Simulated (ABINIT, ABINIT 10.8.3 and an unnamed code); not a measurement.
# Selenium (P3_121, 3 atoms a cell): one GW calculation in two programs

Wanted: a cross-check of GW on Selenium (P3_121, 3 atoms a cell) between programs and kinds of potentials.

Program: ABINIT 10.8.3 and the unnamed code. Level of theory: PBE and many-body steps on it, plane waves. Results are calculated unless marked as measured.

### Step 1. Starting point

Symmetry: P3_121, No. 152, trigonal system. Conventional cell: a = 4.366 Å, b = 4.366 Å, c = 4.954 Å, α = 90.00°, β = 90.00°, γ = 120.00°. Se has 2 Se at 2.37 Å nearest.

Structure file:

```cif
data_structure
_symmetry_space_group_name_H-M 'P 1'
_symmetry_Int_Tables_number 1
_cell_length_a 4.3662
_cell_length_b 4.3662
_cell_length_c 4.9536
_cell_angle_alpha 90.000
_cell_angle_beta 90.000
_cell_angle_gamma 120.000
_cell_volume 81.78
loop_
_atom_site_label
_atom_site_type_symbol
_atom_site_fract_x
_atom_site_fract_y
_atom_site_fract_z
_atom_site_occupancy
Se1 Se 0.22540 0.00000 0.33333 1
Se2 Se 0.00000 0.22540 0.66667 1
Se3 Se 0.77460 0.77460 0.00000 1
```

The cell and positions come from the Crystallography Open Database and are kept as given unless a step says otherwise.

### Step 2. Empty states on the mesh, 3×3×4 mesh, 308 bands

This step: ABINIT 10.8.3; DFT, PBE, plane waves, norm-conserving pseudopotentials.

The sums over transitions need many empty states on a uniform mesh; this step solves for them.

run.abi reads:

```
acell 3*1.0 Angstrom
rprim 
  4.366199999998 0.000000000000 0.000000000000
  -2.183099999999 3.781240118002 0.000000000000
  0.000000000000 0.000000000000 4.953600000000
ntypat 1
znucl 34
natom 3
typat 1 1 1
xred 
  0.225400000000 0.000000000000 0.333333333333
  0.000000000000 0.225400000000 0.666666666667
  0.774600000000 0.774600000000 -0.000000000000
pp_dirpath "pseudos"
pseudos "Se.upf"
ecut 48
ngkpt 3 3 4
nshiftk 1
shiftk 0 0 0
kptopt 1
chksymbreak 0
iscf -2
irdden 1
istwfk *1
nband 308
nbdbuf 28
tolwfr 1e-09
nstep 60
prtvol 0
indata_prefix "in"
outdata_prefix "out"
tmpdata_prefix "tmp"
```

Command:

```bash
> OMP_NUM_THREADS=1 mpirun -n 8 abinit run.abi > log
```

Numbers of over 12 decimals in the logs are rounded to 6 here.

The log of the run:

```text
.Version 10.8.3 of ABINIT. v10.8.2 released Aug 2026.

 Symmetries : space group P3_1 2 1 (#152); Bravais hP (primitive hexag.)
[... echo of the input left out ...]
== DATASET  1 ==================================================================
-   mpi_nproc: 8, omp_nthreads: 1 (-1 if OMP is not activated)
-    --> not optimal distribution: autoparal keyword recommended in input file <--

--- !DatasetInfo
iteration_state: {dtset: 1, }
dimensions: {natom: 3, nkpt: 10, mband: 308, nsppol: 1, nspinor: 1, nspden: 1, mpw: 8799, }
cutoff_energies: {ecut:  48.0, pawecutdg:  -1.0, }
[...]
4.49964    4.49965    4.49975    4.52323    4.52818    4.52818    4.53087    4.55723
   4.56614    4.56615    4.56621    4.59139    4.59141    4.60599    4.60621    4.61115
   4.62251    4.62328    4.66301    4.66593
 prteigrs : prtvol=0 or 1, do not print more k-points.

== END DATASET(S) ==============================================================
================================================================================

 -outvars: echo values of variables after computation  --------
            nband         308
             nkpt          10
          spgroup         152
 [... the other variables as echoed above ...]

 Calculation completed.
```

Hardware: 8 MPI ranks of Arm Neoverse V2, shared host.

This step gave:

| Property | Result |
| --- | --- |
| gap | 1.261 eV |
| k of the valence top | 0.3333, 0.3333, 0.5 |
| k of the conduction bottom | 0.3333, 0.3333, 0.5 |
| least direct gap | 1.261 eV |
| k points computed | 10 |
| lowest point of the top converged band, above the valence top | 111.0829 eV |

On this mesh the gap is 1.261 eV.

The density comes from a self-consistent run that is not shown.

### Step 3. Screening, 3×3×4 mesh, 135 bands, screening to 141.5 eV

The RPA dielectric matrix is built and inverted for each q.

This step: RPA screening on PBE, plane waves, norm-conserving pseudopotentials.

Changes to run.abi since step 2:

```diff
@@ -21,10 +21,11 @@
 chksymbreak 0
-iscf -2
-irdden 1
 istwfk *1
-nband 308
-nbdbuf 28
-tolwfr 1e-09
-nstep 60
-prtvol 0
+occopt 1
+irdwfk 1
+optdriver 3
+nband 135
+ecuteps 5.2
+inclvkb 2
+awtr 1
+symchi 1
 indata_prefix "in"
```

The log of the run:

```text
.Version 10.8.3 of ABINIT. v10.8.2 released Aug 2026.

 Symmetries : space group P3_1 2 1 (#152); Bravais hP (primitive hexag.)
[... echo of the input left out ...]
== DATASET  1 ==================================================================
-   mpi_nproc: 8, omp_nthreads: 1 (-1 if OMP is not activated)

--- !DatasetInfo
iteration_state: {dtset: 1, }
dimensions: {natom: 3, nkpt: 10, mband: 135, nsppol: 1, nspinor: 1, nspden: 1, mpw: 8799, }
cutoff_energies: {ecut:  48.0, pawecutdg:  -1.0, }
electrons: {nelect:   7.20000000E+01, charge:   0.00000000E+00, occopt:   1.00000000E+00, tsmear:   1.00000000E-02, }

 SCREENING: Calculation of the susceptibility and dielectric matrices

 Based on a program developped by R.W. Godby, V. Olevano, G. Onida, and L. Reining.
 Incorporated in ABINIT by V. Olevano, G.-M. Rignanese, and M. Torrent.
.Using double precision arithmetic ; gwpc =  8

[... cell and pseudopotentials left out ...]
--------------------------------------------------------------------------------

 ==== K-mesh for the wavefunctions ====
 Number of points in the irreducible wedge :    10
[... list of points left out ...]
 Together with  6 symmetry operations and time-reversal symmetry
 yields    36 points in the full Brillouin Zone.

 ==== Q-mesh for the screening function ====
 Number of points in the irreducible wedge :    10
[... list of points left out ...]
 Together with  6 symmetry operations and time-reversal symmetry
 yields    36 points in the full Brillouin Zone.

 setmesh: FFT mesh size selected  =    32x   32x   45
          total number of points  =        46080

 vcoul_init : cutoff-mode = AUXILIARY_FUNCTION
 q-points for optical limit:   1
     1)      0.000010    0.000020    0.000030

- screening: taking advantage of time-reversal symmetry
- Maximum band index for partially occupied states nbvw = 36
- Remaining bands to be divided among processors   nbcw = 99
- Number of bands treated by each node ~12

 Number of electrons calculated from density =   72.0000; Expected =   72.0000
 average of density, n =  0.130460
 r_s =    1.2231
 omega_plasma =   34.8413 [eV]

 calculating chi0 at frequencies [eV] :
  1    0.000000E+00    0.000000E+00
  2    0.000000E+00    3.484128E+01

--------------------------------------------------------------------------------
  q-point number  1        q = ( 0.000000, 0.000000, 0.000000) [r.l.u.]
--------------------------------------------------------------------------------
[... chi0 elements left out ...]
 For q-point:  0.000010 0.000020 0.000030
  dielectric constant =  12.3850
  dielectric constant without local fields =  14.2942

  Average fulfillment of the sum rule on Im[epsilon] for q-point    1 :     29.67  [%]
[... wings left out ...]
  q-point number  2        q = ( 0.333333, 0.000000, 0.000000) [r.l.u.]
--------------------------------------------------------------------------------
[... chi0 elements left out ...]
  Average fulfillment of the sum rule on Im[epsilon] for q-point    2 :     32.24  [%]

 [... 8 further q-points ...]
```

Numbers from this step:

```yaml
eps_infinity_with_local_fields_on_this_mesh_along_the_program_s_q_direction: 12.38
the_same_without_local_fields: 14.29
plasma_frequency: 34.84 eV
plane_waves_in_the_screening_matrix: 315
```

Local fields lower ε∞ by 13 %. On a Γ-centred mesh this coarse the value itself is usually too large, while a short band sum pulls it down.

### Step 4. ABINIT, norm-conserving, Godby-Needs plasmon pole

The self-energy is evaluated for the states that the input lists, and the levels follow from it, in one-shot runs by the linearised quasiparticle equation.

This step: G0W0 on PBE, plane waves, norm-conserving pseudopotentials.

Changes to run.abi since step 3:

```diff
@@ -24,8 +24,17 @@
 irdwfk 1
-optdriver 3
+optdriver 4
 nband 135
+gwcalctyp 0
+ecutsigx 48
+symsigma 1
+nkptgw 2
+kptgw 
+  0.3333333333 0.3333333333 0.5000000000
+  0.0000000000 0.0000000000 0.0000000000
+bdgw 
+  35 39
+  34 38
 ecuteps 5.2
-inclvkb 2
-awtr 1
-symchi 1
+irdscr 1
+ppmodel 1
 indata_prefix "in"
```

The log of the run:

```text
.Version 10.8.3 of ABINIT. v10.8.2 released Aug 2026.

 Symmetries : space group P3_1 2 1 (#152); Bravais hP (primitive hexag.)
[... echo of the input left out ...]
== DATASET  1 ==================================================================
-   mpi_nproc: 8, omp_nthreads: 1 (-1 if OMP is not activated)

--- !DatasetInfo
iteration_state: {dtset: 1, }
dimensions: {natom: 3, nkpt: 10, mband: 135, nsppol: 1, nspinor: 1, nspden: 1, mpw: 8799, }
cutoff_energies: {ecut:  48.0, pawecutdg:  -1.0, }
electrons: {nelect:   7.20000000E+01, charge:   0.00000000E+00, occopt:   1.00000000E+00, tsmear:   1.00000000E-02, }

 SIGMA: Calculation of the GW corrections

 Based on a program developped by R.W. Godby, V. Olevano, G. Onida, and L. Reining.
 Incorporated in ABINIT by V. Olevano, G.-M. Rignanese, and M. Torrent.
.Using double precision arithmetic ; gwpc =  8

[... cell and pseudopotentials left out ...]
--------------------------------------------------------------------------------

 ==== K-mesh for the wavefunctions ====
 Number of points in the irreducible wedge :    10
[... list of points left out ...]
 Together with  6 symmetry operations and time-reversal symmetry
 yields    36 points in the full Brillouin Zone.

 ==== Q-mesh for screening function ====
 Number of points in the irreducible wedge :    10
[... list of points left out ...]
 Together with  6 symmetry operations and time-reversal symmetry
 yields    36 points in the full Brillouin Zone.

 vcoul_init : cutoff-mode = AUXILIARY_FUNCTION
 q-points for optical limit:   1
     1)      0.000010    0.000020    0.000030
 setmesh: FFT mesh size selected  =    45x   45x   60
          total number of points  =       121500

 Number of electrons calculated from density =   72.0000; Expected =   72.0000
 average of density, n =  0.130460
 r_s =    1.2231
 omega_plasma =   34.8413 [eV]

 === KS Band Gaps ===
  >>>> For spin  1
   Minimum direct gap =   1.2613 [eV], located at k-point      :   0.3333  0.3333  0.5000
   Fundamental gap    =   1.2613 [eV], Top of valence bands at :   0.3333  0.3333  0.5000
                                       Bottom of conduction at :   0.3333  0.3333  0.5000
 SIGMA fundamental parameters:
 PLASMON POLE MODEL  1
 number of plane-waves for SigmaX                 8795
 number of plane-waves for SigmaC and W            315
 number of plane-waves for wavefunctions          8795
 number of bands                                   135
 number of independent spin polarizations            1
 number of spinorial components                      1
 number of k-points in IBZ                          10
 number of q-points in IBZ                          10
 number of symmetry operations                       6
 number of k-points in BZ                           36
 number of q-points in BZ                           36
 number of frequencies for dSigma/dE                 9
 frequency step for dSigma/dE [eV]                0.25
 number of omega for Sigma on real axis              0
 max omega for Sigma on real axis  [eV]           0.00
 zcut for avoiding poles [eV]                     0.10

 EPSILON^-1 parameters (SCR file):
 dimension of the eps^-1 matrix on file            315
 dimension of the eps^-1 matrix used               315
 number of plane-waves for wavefunctions          8795
 number of bands                                   135
 number of q-points in IBZ                          10
 number of frequencies                               2
 number of real frequencies                          1
 number of imag frequencies                          1

 matrix elements of self-energy operator (all in [eV])

 Perturbative Calculation

--- !SelfEnergy_ee
iteration_state: {dtset: 1, }
kpoint     : [   0.333,    0.333,    0.500, ]
spin       : 1
KS_gap     :    1.261
QP_gap     :    1.930
Delta_QP_KS:    0.669
data: !SigmaeeData |
     Band     E0 <VxcDFT>   SigX SigC(E0)      Z dSigC/dE  Sig(E)    E-E0       E
       35   4.066 -14.645 -16.399   1.560   0.785  -0.274 -14.798  -0.152   3.914
       36   4.066 -14.645 -16.399   1.560   0.785  -0.274 -14.798  -0.152   3.914
       37   5.327 -14.118 -10.310  -3.156   0.791  -0.264 -13.602   0.516   5.843
       38   7.003 -14.216  -9.793  -3.598   0.786  -0.273 -13.568   0.648   7.651
       39   7.003 -14.216  -9.793  -3.598   0.786  -0.273 -13.568   0.648   7.651

--- !SelfEnergy_ee
iteration_state: {dtset: 1, }
kpoint     : [   0.000,    0.000,    0.000, ]
spin       : 1
KS_gap     :    2.305
QP_gap     :    3.145
Delta_QP_KS:    0.840
data: !SigmaeeData |
     Band     E0 <VxcDFT>   SigX SigC(E0)      Z dSigC/dE  Sig(E)    E-E0       E
       34   2.240 -13.218 -16.259   2.575   0.771  -0.298 -13.577  -0.359   1.881
       35   2.240 -13.218 -16.259   2.575   0.771  -0.298 -13.577  -0.359   1.881
       36   3.873 -14.174 -16.657   2.164   0.779  -0.284 -14.422  -0.248   3.624
       37   6.177 -14.128  -9.811  -3.564   0.786  -0.272 -13.536   0.592   6.769
       38   6.177 -14.128  -9.811  -3.564   0.786  -0.272 -13.536   0.592   6.769

== END DATASET(S) ==============================================================
================================================================================

 -outvars: echo values of variables after computation  --------
           etotal      0.0000000000E+00
            nband         135
             nkpt          10
          spgroup         152
 [... the other variables as echoed above ...]

 Calculation completed.
```

This step gave:

| Item | Value |
| --- | --- |
| G0W0 gap on the points computed | 1.929 eV |
| starting gap on the mesh | 1.261 eV |
| k of the valence top | 0.3333, 0.3333, 0.5 |
| k of the conduction bottom | 0.3333, 0.3333, 0.5 |
| Z at the valence top | 0.785 |
| Z at the conduction bottom | 0.791 |
| least direct G0W0 gap on the computed points | 1.929 eV |

The gap on the mesh goes from 1.26 eV to 1.93 eV, a correction of +0.67 eV.

### Step 5. The unnamed code, norm-conserving, Godby-Needs plasmon pole

This step: unnamed code; G0W0 on PBE, plane waves, norm-conserving pseudopotentials.

Now the one-shot GW correction: screening in the RPA, then the self-energy of the levels asked for.

input.yaml reads:

```yaml
crystal:
  lattice:
    - [4.3662, 0.0, 0.0]
    - [-2.1831, 3.781240118, 0.0]
    - [0.0, 0.0, 4.9536]
  atoms:
    - { symbol: Se, position: [0.2254, 0.0, 0.3333333333] }
    - { symbol: Se, position: [0.0, 0.2254, 0.6666666667] }
    - { symbol: Se, position: [0.7746, 0.7746, 0.0] }
kpoints:
  mp_grid: { grid: [3, 3, 4] }
hamiltonian:
  xc: pbe
  pseudopotentials: { kind: nc, accuracy: stringent }
scf:
  occupations: { method: fixed }
gw:
  n_empty_bands: 99
  ecut_chi: 141.5
  qp_bands: [v2, c2]
  qp_kpoints: [[0.3333333333333, 0.3333333333333, 0.5], [0.0, 0.0, 0.0]]
  screening: { model: godby_needs }
  pair_densities: pseudo
  plasmon_pole_fit_frequency: 34.8413
basis:
  ecutwfc: 1306.15
```

Command:

```bash
> dft run input.yaml --threads 8 --pin off --max-ram 14745MiB --backend cpu --events-out ev --progress --plain --runs-dir out
```

The log of the run:

```text
Warning: basis.ecutwfc = 1306.15 eV is below the records' recommended 1414.992085 eV, and the density's cutoff is lower with it unless basis.ecutrho_ratio is high enough to keep the records' density cutoff: compare with a run at a higher cutoff
Warning: basis.ecutrho_ratio 4 (ecutrho = 5224.6 eV, dense FFT grid 54×54×60): the grid does not resolve the core-correction charge of Se (measure 0.17 e/Å^2.5); warned from 0.08. The energy and each atom's force then go with where the atoms sit on the grid: [figures from the program's tests cut] If this deck is also warned that a cutoff or its ratio is below what is recommended, mend that before anything below. First try basis.xc_grid, which is 1 on this run (the dense grid itself), where it is not refused (2, then 3). Above 1 the core-correction charge is laid on the exchange–correlation grid, and this warning is never given, whether or not the level is enough: [rest of the remark cut]
Engine: dft, aarch64-unknown-linux-gnu
Pseudopotentials: kind: nc
Pseudopotential: Se, nc, valence charge 24, recommended cutoff 1414.992085 eV (normal), Se.nc.paw (PseudoDojo's, or run here from an input of PseudoDojo's; its table is named by hamiltonian.pseudopotentials.accuracy)
Functional definition: PBE
  parameter kappa = 0.804
  parameter beta = 0.066725
  exchange = pbe_x(kappa = kappa, mu = beta*pi^2/3)
  correlation = pbe_c(beta = beta)
Crystal: 3 atoms, lattice volume = 81.782 Å³
Basis set: ecut = 1306.15 eV, 8795 PW (Γ)
Bands: 44, of which v1, the nominal top of the filled ones, is band 36 counted from 1 (35 counted from 0)
Symmetry: 6 space group operations
Space group: P3121 (ITA 152), of the structure as read, at distance tolerance 4.3e-5 Å
k-points: 10 of 36 (time reversal used)
Non-local potential: Se, projectors of the file, l = 0: 2, l = 1: 2, l = 2: 2
Initial density: superposition of atomic densities (chi_scale 0.1, normalization cell)
Initial wavefunctions: pseudopotential atomic-orbital guess
Functional: x = pbe(κ = 0.804, μ = 0.219515), c = pbe(β = 0.066725)
SCF iter   1: F=—  HF=-27613.741265 eV  |F-HF|=—  |Δ(HF+E_count)|=         —  Δρ=2.98e-2  dr2=3.91e-1  ethr=3.10e-3  ⟨swp⟩=5.0  Hψ=1419  notcnv=0  defer=55
preconditioner: auto → Resta (q_TF=auto, 2.671 Å⁻¹)  ε∞=3.0  [insulator: Δε(μ)=1.367 eV  Ē_g=12.294 eV  n_scr=22 (ndim 8)  ℏωp=17.4 eV  f_vac=0.182  ε∞_Penn≈3.0]
SCF iter   2: F=—  HF=-27613.692198 eV  |F-HF|=—  |Δ(HF+E_count)|=   4.91e-2  Δρ=1.62e-2  dr2=1.20e-1  ethr=5.44e-4  ⟨swp⟩=1.9  Hψ=540  notcnv=0  defer=56
SCF iter   3: F=—  HF=-27613.681166 eV  |F-HF|=—  |Δ(HF+E_count)|=   1.10e-2  Δρ=1.56e-3  dr2=1.33e-3  ethr=1.66e-4  ⟨swp⟩=2.0  Hψ=527  notcnv=0  defer=58
SCF iter   4: F=—  HF=-27613.683107 eV  |F-HF|=—  |Δ(HF+E_count)|=   1.94e-3  Δρ=6.21e-4  dr2=1.82e-4  ethr=1.85e-6  ⟨swp⟩=2.4  Hψ=684  notcnv=0  defer=59
SCF iter   5: F=—  HF=-27613.683262 eV  |F-HF|=—  |Δ(HF+E_count)|=   1.55e-4  Δρ=2.36e-4  dr2=2.18e-5  ethr=2.53e-7  ⟨swp⟩=2.0  Hψ=667  notcnv=0  defer=57
SCF iter   6: F=—  HF=-27613.683264 eV  |F-HF|=—  |Δ(HF+E_count)|=   2.02e-6  Δρ=4.55e-5  dr2=1.19e-6  ethr=3.02e-8  ⟨swp⟩=2.0  Hψ=715  notcnv=0  defer=48
SCF iter   7: F=-27613.683267 eV  HF=-27613.683267 eV  |F-HF|=1.64e-8  |Δ(HF+E_count)|=   2.53e-6  Δρ=1.49e-5  dr2=7.74e-8  ethr=1.39e-10  ⟨swp⟩=13.1  Hψ=2170  notcnv=0
SCF 1 converged in 7 iterations: F = -27613.683267 eV  dr2 = 7.74e-8
NSCF: frozen V_eff on 10 k-points
G₀W₀ screening: q 1/10
[... further progress lines ...]
NSCF: frozen V_eff on 1 k-points
NSCF: frozen V_eff on 1 k-points
SCF converged after 7 iterations
Free energy (F): -27613.683267 eV
Harris-Foulkes:  -27613.683267 eV  (|F-HF|=1.64e-8)
Internal energy: -27613.683267 eV  (E = F + TS)
E sigma→0 (E₀):  -27613.683267 eV
Fermi energy:    7.821633 eV
--- Per-component energies (eV) ---
  E_band       = -4893.170207
  E_kinetic    = 11929.921604
  E_local      = -30828.235268  (includes V_loc(G=0)·N_el)
  E_nonlocal   = -7064.461707
  E_hartree    = 11910.568321
  E_xc         = -2352.933245
  E_vxc        = -2751.543832  (∫ρ·V_xc dr)
  E_ewald      = -11208.542972
  E_smearing   = -0.000000  (= −TS)
  E_closure    = -0.000000  (closes the sum)
  Σ components = -27613.683267   (vs F -27613.683267, Δ=0.00e0)
--- Band table (eV; the first three rows and the last of 10) ---
  k-point 0: bands = [... 32 lower, 4.2821, 5.9959, 5.9959, 7.6284, 9.9329, 9.9329, 10.2080, 14.2130, ... 4 higher]
  k-point 1: bands = [... 32 lower, 4.5398, 6.0933, 6.4697, 7.2038, 9.5035, 9.5724, 9.7429, 14.7920, ... 4 higher]
  k-point 2: bands = [... 32 lower, 4.6520, 6.4932, 6.4932, 6.9150, 9.2591, 9.2591, 9.3257, 14.3286, ... 4 higher]
  k-point 9: bands = [... 32 lower, 3.0873, 7.0539, 7.8216, 7.8216, 9.0829, 10.7589, 10.7589, 14.7129, ... 4 higher]
--- G₀W₀: ω_p = 34.8413 eV, 36 q-points, 99 empty bands' worth ---
  eigenvalues of the whole cell's RPA ε∞ on this k-mesh (on a slab, of 1 + 4πα/V) = 11.4416, 11.4416, 13.6444; static W/v taken at q = 0 is 0.085199
  GN-PPA: 1405372/3518109 pairs with Re ω̃² < 0 across q-mesh
    ik  band        ε_KS         Σx   Σc(E_QP)       V_xc       Z   E_QP_lin       E_QP  E_QP is
     0    35      5.9959   -16.5491     2.8405   -13.2179  0.7678     5.5033     5.5052  root
     0    36      7.6284   -16.9537     2.3930   -14.1740  0.7751     7.2407     7.2418  root
     0    37      9.9329    -9.8507    -3.8038   -14.1281  0.7818    10.4080    10.4065  root
     0    38      9.9329    -9.8507    -3.8038   -14.1281  0.7818    10.4080    10.4065  root
     9    35      7.8216   -16.6983     1.7579   -14.6453  0.7804     7.5261     7.5266  root
     9    36      7.8216   -16.6983     1.7579   -14.6453  0.7804     7.5261     7.5266  root
     9    37      9.0829   -10.3459    -3.3700   -14.1183  0.7868     9.4862     9.4853  root
     9    38     10.7589    -9.8364    -3.8555   -14.2158  0.7819    11.2847    11.2828  root
```

Elapsed: 18 s, on 8 threads; peak memory 2.1 GiB; 2.3 min of CPU time.

This step gave:

```
G0W0 gap on the points computed : 1.959 eV
starting gap on the mesh        : 1.261 eV
Z at the valence top            : 0.7804
Z at the conduction bottom      : 0.7868
k of the valence top            : 0.3333, 0.3333, -0.5
k of the conduction bottom      : 0.3333, 0.3333, -0.5
gap by the linearised equation  : 1.960 eV
```

Against G0W0 in ABINIT (3×3×4 mesh, 135 bands, screening to 141.5 eV, Godby-Needs plasmon pole), the gap moves by +0.030 eV.

(Continued in part 2 of 2.)

[Paths, hosts, dates, memory and timing lines, banners, echoed tables and standing remarks are left out of the program output.]

[Logs are printed without paths, hosts, clocks, repeated set-up lines and the standing remarks that a program may print on its own settings, such as how far it seeks lower states.]

[Runs of the session that timed out or met a known fault of the program may be left out.]

[Hosts, paths, dates, database ids (printed as entryN), source tags and the programs' standing remarks are cut or masked in the printed files.]

[G0W0 gaps are taken among the corrected bands and points alone; a level outside them can change the order at an edge.]

[Where the unnamed code stands beside ABINIT at settings called matched, ABINIT's density can come from a denser mesh and the files from another edition; pairs whose starting gaps differed by over 0.03 eV were left out, so agreement reads better than it is.]
